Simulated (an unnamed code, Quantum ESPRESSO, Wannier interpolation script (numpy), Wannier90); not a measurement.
# ZrBr: intrinsic spin Hall effect, part 2 of 2

Wanted: a Wannier model of ZrBr with spin–orbit coupling and its spin Hall conductivity.

unnamed code; PBEsol, plane waves, spinors with spin–orbit coupling; Wannier interpolation.

So far. Step 2 (SCF on spinors): The run, held to time reversal, converged; its Fermi energy lies at 9.37 eV on this program's zero. Step 3 (Wannier functions): The run wrote the overlaps, projections and energies for the next step.

**5. A changed input**

Level of this step: Wannier interpolation of PBEsol plane-wave DFT on spinors with spin-orbit coupling, PAW potentials; rigid bands, intrinsic parts (Wannier interpolation script (numpy)).

One choice of the model is changed to see whether the results hang on it: a narrow outer window.

berry.in

```
seed = w
model = projections
fermi_energy = 9.36975
temperature = 100
threads = 4
electrons = 22
meshes = 20 20 15  40 40 30
reduce_mesh = true
frozen_window = -7.67 11.37
subspace_iterations = 15
spread_steps = 150
start = atomic
broadening = 0.1
outer_window = -7.67 15.74
bands_file = bands.tsv
path = 0 0 0  0.5 -0 0  0.33333333 0.33333333 0  0 0 0  0 0 0.5  0.5 -0 0.5
check_window = 1.5
```

Started as:

```
$ python berry.py berry.in
```

The log of the run:

```text
Wannier interpolation of Berry-phase quantities

 bands 76, functions 40, k-points 48 (4 4 3), neighbours 8
 states in the outer window: 40 to 44; frozen: 26 to 30
 subspace: Omega_I = 69.1925 A^2 after 15 iterations; least singular value of the projections 1.48e-01; spread descent 150 steps; share on the trial orbitals 0.9861
 total spread 97.2116 A^2
   n      centre (A)                     spread (A^2)
   1    1.7269    0.9904    5.7799     7.7483
   2    1.7275    0.9903    5.7799     7.7483
   3    0.0006    2.0013    4.2090     7.7483
   4    0.0000    2.0011    4.2090     7.7483
   5    1.7272    0.9972    6.3370     2.1052
   6    1.7272    0.9972    6.3370     2.1052
[...]
sums are averaged over 24 operations of the point group (12 with time reversal)
 Fermi level of the model for 22 electrons at 100 K: 9.3968 eV (+27 meV from the typed one)

 bands on the path within 1.5 eV of the Fermi level: miss against the run's own, r.m.s. 169.4 meV, largest 1007 meV (1464 levels)
 model ready after 17 s

 anomalous Hall conductivity at the Fermi level (S/cm)
   mesh            T = 0: yz          zx          xy    |  T: yz          zx          xy       seconds   points summed
   20   20   15          0.0         0.0         0.0  |         0.0         0.0         0.0       6.1      6000
   40   40   30          0.0         0.0         0.0  |         0.0         0.0         0.0       5.5      5568
 mesh 20 20 15: spin Hall z:xy x:yz y:zx     -15.2       7.8       3.0; orbital    1291.2     482.6     944.1; Nernst   0.000   0.000   0.000
 mesh 40 40 30: spin Hall z:xy x:yz y:zx    -103.2       4.6       4.7; orbital    1182.3     503.8    1020.9; Nernst   0.000   0.000   0.000
 largest part removed by the averaging on the shifted mesh 20 20 15 (noise of model and mesh): ahc 15, shc 119, ohc 370

 at the Fermi level, T = 100 K: states below 21.985, density of states 3.296 /eV a cell
[...]
plasma energies xx yy zz (eV):    4.293    4.293    0.783
[...]
spin Hall conductivity ((hbar/e) S/cm); rows current, columns field
   x       -64.1        0.0        0.0
             0.0       64.1        4.6
             0.0       -4.7        0.0
   y         0.0       64.1       -4.6
            64.1        0.0        0.0
             4.7        0.0        0.0
   z         0.0     -103.2        0.0
           103.2        0.0        0.0
             0.0        0.0        0.0
 orbital (atom-centred) Hall conductivity ((hbar/e) S/cm); rows current, columns field
   x       491.2        0.0        0.0
             0.0     -491.2      503.8
             0.0    -1020.9        0.0
   y         0.0     -491.2     -503.8
          -491.2        0.0        0.0
          1020.9        0.0        0.0
   z         0.0     1182.3        0.0
         -1182.3        0.0        0.0
             0.0        0.0        0.0
[...]
done after 29 s
```

It took 29 s on 4 threads of Arm Neoverse V1, shared host; peak memory 0.35 GiB; 65 s of CPU time.

Numbers from this step:

```yaml
gauge_invariant_spread: 69.19 Å²
miss_along_the_path_near_the_fermi_energy_r_m_s: 0.1694 eV
miss_along_the_path_near_the_fermi_energy_largest: 1.007 eV
total_spread: 97.21 Å²
```

The miss along the path goes from 180 to 169 meV r.m.s. That is beyond the limits, so its sums don't count.

**6. A changed input**

One choice of the model is changed to see whether the results hang on it: a long subspace iteration.

berry.in: that of step 5 with these lines changed.

```diff
@@ -8,4 +8,4 @@
 reduce_mesh = true
+outer_window = -7.67 20.28
 frozen_window = -7.67 11.37
-subspace_iterations = 15
 spread_steps = 150
@@ -13,3 +13,3 @@
 broadening = 0.1
-outer_window = -7.67 15.74
+subspace_iterations = 120
 bands_file = bands.tsv
```

Started as:

```
$ python berry.py berry.in
```

The log of the run:

```text
Wannier interpolation of Berry-phase quantities

 bands 76, functions 40, k-points 48 (4 4 3), neighbours 8
 states in the outer window: 54 to 58; frozen: 26 to 30
 subspace: Omega_I = 55.0013 A^2 after 120 iterations; least singular value of the projections 9.23e-02; spread descent 150 steps; share on the trial orbitals 0.9534
 total spread 101.6668 A^2
   n      centre (A)                     spread (A^2)
   1    1.7260    1.0005    5.6878    10.0582
   2    1.7271    1.0036    5.6879    10.0585
   3   -0.0001    1.9908    4.3011    10.0581
   4    0.0000    1.9888    4.3010    10.0584
   5    1.7272    0.9971    6.3379     1.9829
   6    1.7272    0.9971    6.3379     1.9830
[...]
sums are averaged over 24 operations of the point group (12 with time reversal)
 Fermi level of the model for 22 electrons at 100 K: 9.4570 eV (+87 meV from the typed one)

 bands on the path within 1.5 eV of the Fermi level: miss against the run's own, r.m.s. 138.3 meV, largest 860 meV (1425 levels)
 model ready after 26 s

 anomalous Hall conductivity at the Fermi level (S/cm)
   mesh            T = 0: yz          zx          xy    |  T: yz          zx          xy       seconds   points summed
   20   20   15          0.0         0.0         0.0  |         0.0         0.0         0.0       6.0      6000
   40   40   30          0.0         0.0         0.0  |         0.0         0.0         0.0       5.5      5568
 mesh 20 20 15: spin Hall z:xy x:yz y:zx     119.9      12.3      12.9; orbital    1209.4     232.3     828.0; Nernst   0.000   0.000   0.000
 mesh 40 40 30: spin Hall z:xy x:yz y:zx     254.8       9.0      37.4; orbital    1122.9     227.7     899.7; Nernst   0.000   0.000   0.000
 largest part removed by the averaging on the shifted mesh 20 20 15 (noise of model and mesh): ahc 80, shc 382, ohc 248

 at the Fermi level, T = 100 K: states below 22.014, density of states 2.239 /eV a cell
[...]
plasma energies xx yy zz (eV):    4.380    4.380    0.156
[...]
spin Hall conductivity ((hbar/e) S/cm); rows current, columns field
   x      -343.1        0.0        0.0
             0.0      343.1        9.0
             0.0      -37.4        0.0
   y         0.0      343.1       -9.0
           343.1        0.0        0.0
            37.4        0.0        0.0
   z         0.0      254.8        0.0
          -254.8        0.0        0.0
             0.0        0.0        0.0
 orbital (atom-centred) Hall conductivity ((hbar/e) S/cm); rows current, columns field
   x       403.7        0.0        0.0
             0.0     -403.7      227.7
             0.0     -899.7        0.0
   y         0.0     -403.7     -227.7
          -403.7        0.0        0.0
           899.7        0.0        0.0
   z         0.0     1122.9        0.0
         -1122.9        0.0        0.0
             0.0        0.0        0.0
[...]
done after 38 s
```

Elapsed: 38 s, on 4 threads; peak memory 0.37 GiB; 73 s of CPU time.

Read from the output:

| Item | Value |
| --- | --- |
| gauge-invariant spread | 55.00 Å² |
| miss along the path near the Fermi energy, r.m.s. | 0.1383 eV |
| miss along the path near the Fermi energy, largest | 0.8601 eV |
| total spread | 101.7 Å² |

The miss along the path goes from 180 to 138 meV r.m.s. That is beyond the limits, so its sums don't count.

**7. Results**

```
Hall conductivities : none obtained
```

**Reading.** No Hall value is taken from this chain: the model missed its limits, as told above.

[Logs and program files are shortened in this print: banners, set-up blocks, solver, clock and traceback lines can be left out without a mark of their own.]

[Logs are printed without paths, hosts, clocks, repeated set-up lines and the standing remarks that a program may print on its own settings, such as how far it seeks lower states.]

[Hosts, paths, dates, database ids (printed as entryN), source tags and the programs' standing remarks are cut or masked in the printed files.]

[Where a cell is said to come from a database of computed structures, the database is the Materials Project.]

[Lattice constants of own cells that a recipe calls measured were typed without a cited source.]

[This study's Quantum ESPRESSO runs used version 7.5.]
